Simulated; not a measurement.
# Phonons of LiAu (Pm-3m) against volume, part 2 of 2

Does LiAu (Pm-3m) expand much on heating, by its phonons?

DFT PBEsol, scalar-relativistic, plane waves, PAW.

So far, highest frequency on the path or at a solved wavevector (cm⁻¹): step 2 (phonons on a q mesh) 435; step 4 (phonons at the other volume, volume ratio 0.97) 449.

### Step 5. Relaxing at another volume, volume ratio 1.03

The volume is scaled by 1.03 and held; symmetry leaves nothing to relax, so this is a single point. The modes can then be followed against volume.

Contents of input.yaml:

```yaml
crystal:
  lattice:
    - [3.0878888168, 0.0, 0.0]
    - [0.0, 3.0878888168, 0.0]
    - [0.0, 0.0, 3.0878888168]
  atoms:
    - { symbol: Li, position: [0.0, 0.0, 0.0] }
    - { symbol: Au, position: [0.5, 0.5, 0.5] }
kpoints:
  mp_grid: { grid: [12, 12, 12] }
hamiltonian:
  xc: pbesol
scf:
  occupations: { method: methfessel_paxton, width: 0.15 }
output:
  forces: true
  stress: true
  eigenvalues: true
```

Run with:

```sh
$ dft run input.yaml --threads 4 --pin off --max-ram 7168MiB --backend cpu --events-out ev --progress --plain --runs-dir out
```

Numbers of over 12 decimals in the logs are rounded to 6 here.

What it wrote:

```text
[...]
Crystal: 2 atoms, lattice volume = 29.443 Å³
Basis set: ecut = 420 eV, 587 PW (Γ), exchange–correlation on 48×48×48 points (8 copies of the dense FFT grid, shifted against one another)
Bands: 15, of which v1, the nominal top of the filled ones, is band 11 counted from 1 (10 counted from 0)
Symmetry: 48 space group operations
[...]
k-points: 84 of 1728
[...]
--- Band table (eV; the first three rows and the last of 84) ---
  k-point 0: bands = [... 7 lower, 7.3921, 9.7306, 9.7306, 9.7306, 19.8282, 19.8282, 19.8282, 26.2963]
  k-point 1: bands = [... 7 lower, 7.4629, 9.6596, 9.6596, 9.7364, 19.2203, 20.0284, 20.0284, 26.1380]
  k-point 2: bands = [... 7 lower, 7.6998, 9.4740, 9.4740, 9.7523, 17.8514, 20.6014, 20.6014, 25.7214]
  k-point 83: bands = [... 7 lower, 7.3913, 10.5625, 10.5625, 17.1777, 17.1777, 17.1777, 18.1306, 20.8220]
[key lines of the parts left out:]
SCF converged after 6 iterations
Free energy (F): -13211.098327 eV
Fermi energy:    12.779726 eV
P = ⅓ Tr σ = -1.9383 GPa (-19.383 kbar)
```

The job ended after 2.4 s (4 threads of Arm Neoverse N1, shared host; peak memory 0.31 GiB; 4 s of CPU time).

This step gave:

- pressure: -1.938 GPa
- volume per atom: 14.72 Å³

The run ends at a pressure of -1.94 GPa.

### Step 6. Phonons at the other volume, volume ratio 1.03

The phonons are repeated at this volume on the same k and q meshes.

input.yaml, the sections that differ from step 5:

```yaml
output:
  eigenvalues: true
phonons:
  method: dfpt
  qmesh: [4, 4, 4]
  temperatures: { t_max: 1000, t_step: 50 }
  qpath:
    path:
      - [[0.0, 0.0, 0.0], [0.0, 0.5, 0.0], [0.5, 0.5, 0.0], [0.0, 0.0, 0.0], [0.5, 0.5, 0.5], [0.0, 0.5, 0.0]]
      - [[0.5, 0.5, 0.5], [0.5, 0.5, 0.0]]
    npoints: 10
# crystal, kpoints, hamiltonian, scf: as in step 5
```

What it wrote:

```text
[...]
Crystal: 2 atoms, lattice volume = 29.443 Å³
Basis set: ecut = 420 eV, 587 PW (Γ), exchange–correlation on 48×48×48 points (8 copies of the dense FFT grid, shifted against one another)
Bands: 15, of which v1, the nominal top of the filled ones, is band 11 counted from 1 (10 counted from 0)
Symmetry: 48 space group operations
k-points: 84 of 1728
[...]
k-point 83: bands = [... 7 lower, 7.3913, 10.5625, 10.5625, 17.1777, 17.1777, 17.1777, 18.1306, 20.8220]
[...]
ASR residual: 1.825e-4 → 0.000e0 eV/Å²; symmetrization residual: 2.555e-7 eV/Å²
  ASR residual per site (eV/Å²): 1.68e-6 1.82e-4
  Γ frequencies (cm⁻¹): 0.00 0.00 0.00 340.55 340.55 340.55
--- Phonons (arbitrary-q DFPT): 10 irreducible q on the 4×4×4 mesh ---
[...]
interpolated dispersion: 62 rows × 6 modes
[...]
[key lines of the parts left out:]
SCF converged after 7 iterations
Free energy (F): -13211.098327 eV
Fermi energy:    12.779730 eV
```

Elapsed: 7.4 min, on 4 threads; peak memory 1.3 GiB.

Numbers from this step:

- sum-rule residual before enforcement: 1.82e-4 eV/Å²
- lowest frequency on the path: -5.032 cm⁻¹
- highest frequency on the path or at a solved wavevector: 418.8 cm⁻¹
- highest optical mode at the zone centre (no LO-TO term): 340.6 cm⁻¹
- lowest optical zone-centre mode: 340.6 cm⁻¹
- lowest mode on the q mesh (acoustic modes at Γ apart): 19.67 cm⁻¹

The highest optical mode at the zone centre (no LO-TO term) is 340.6 cm⁻¹, -17.9 cm⁻¹ against the base run.

### Step 7. Grüneisen parameters

The Grüneisen parameter of a mode is minus the logarithmic change of its frequency with volume, −d ln ω / d ln V; weighted by heat capacity it gives the expansion.

This step gave:

```yaml
bulk_modulus: 71.3 GPa
```

The phonon branches at the labelled points (cm⁻¹):

```csv
point,branch 1,branch 2,branch 3,branch 4,branch 5,branch 6
Γ,0,0,0,358,358,358
halfway,51,51,62,359,359,390
X,74,74,90,361,361,435
halfway,58,70,79,354,373,401
M,50,50,84,328,383,383
halfway,26,64,76,354,370,391
Γ,0,0,0,358,358,358
halfway,57,57,76,377,379,379
R,84,84,84,414,414,414
halfway,65,71,72,369,387,396
X,74,74,90,361,361,435
jump to R,84,84,84,414,414,414
halfway,73,73,79,382,400,400
M,50,50,84,328,383,383
```

The same for volume x 0.97:

```csv
point,branch 1,branch 2,branch 3,branch 4,branch 5,branch 6
Γ,0,0,0,377,377,377
X,78,78,98,378,378,449
M,57,57,87,345,402,402
Γ,0,0,0,377,377,377
R,92,92,92,432,432,432
X,78,78,98,378,378,449
R,92,92,92,432,432,432
M,57,57,87,345,402,402
```

The same for volume x 1.03:

```csv
point,branch 1,branch 2,branch 3,branch 4,branch 5,branch 6
Γ,0,0,0,340,340,340
X,71,71,82,344,344,419
M,44,44,81,312,365,365
Γ,0,0,0,340,340,340
R,77,77,77,397,397,397
X,71,71,82,344,344,419
R,77,77,77,397,397,397
M,44,44,81,312,365,365
```

The first set of phonon branches as a text plot (rows in cm⁻¹):

```
    440 |      ***                                      **
    421 |     *   *                          ****      *  *
    402 |    *     **      **              ***   ******    ***
    383 |   *       *******  ***     *******       ***       ****
    364 |***********       *************            ******
    345 |           **   *****                                **
    326 |             ***                                       *
    307 |
    288 |
    269 |
    250 |
    231 |
    213 |
    194 |
    175 |
    156 |
    137 |
    118 |
     99 |       *                                        *
     80 |    ******************      ****************************
     61 |   ***   ***** ***  ***    *   ***        ****       ***
     42 |  **        ******    **    ***
     23 | **               **** ** **
      4 |*                     *****
         Γ      X      M          Γ            R        X|R     M
```

### Step 8. Outcome

| Property | Result |
| --- | --- |
| bulk modulus | 71.3 GPa |

No expansion is given, because modes are imaginary at one volume or more. The highest optical mode at Γ goes from 377 to 341 cm⁻¹ as the cell grows, a Grüneisen parameter of 1.70. Branches are matched by rank, so values near crossings are rough. With no gap, or one that is small against the smearing, the frequencies hang on the k mesh and the smearing, most of all near Kohn anomalies. Spin-orbit coupling is left out, which can matter for the heavy elements here. A phonon run warned that its eigensolver left some bands unconverged in a pass.

[Logs are printed without paths, hosts, clocks, repeated set-up lines and the standing remarks that a program may print on its own settings, such as how far it seeks lower states.]

[Hosts, paths, dates, database ids (printed as entryN), source tags and the programs' standing remarks are cut or masked in the printed files.]
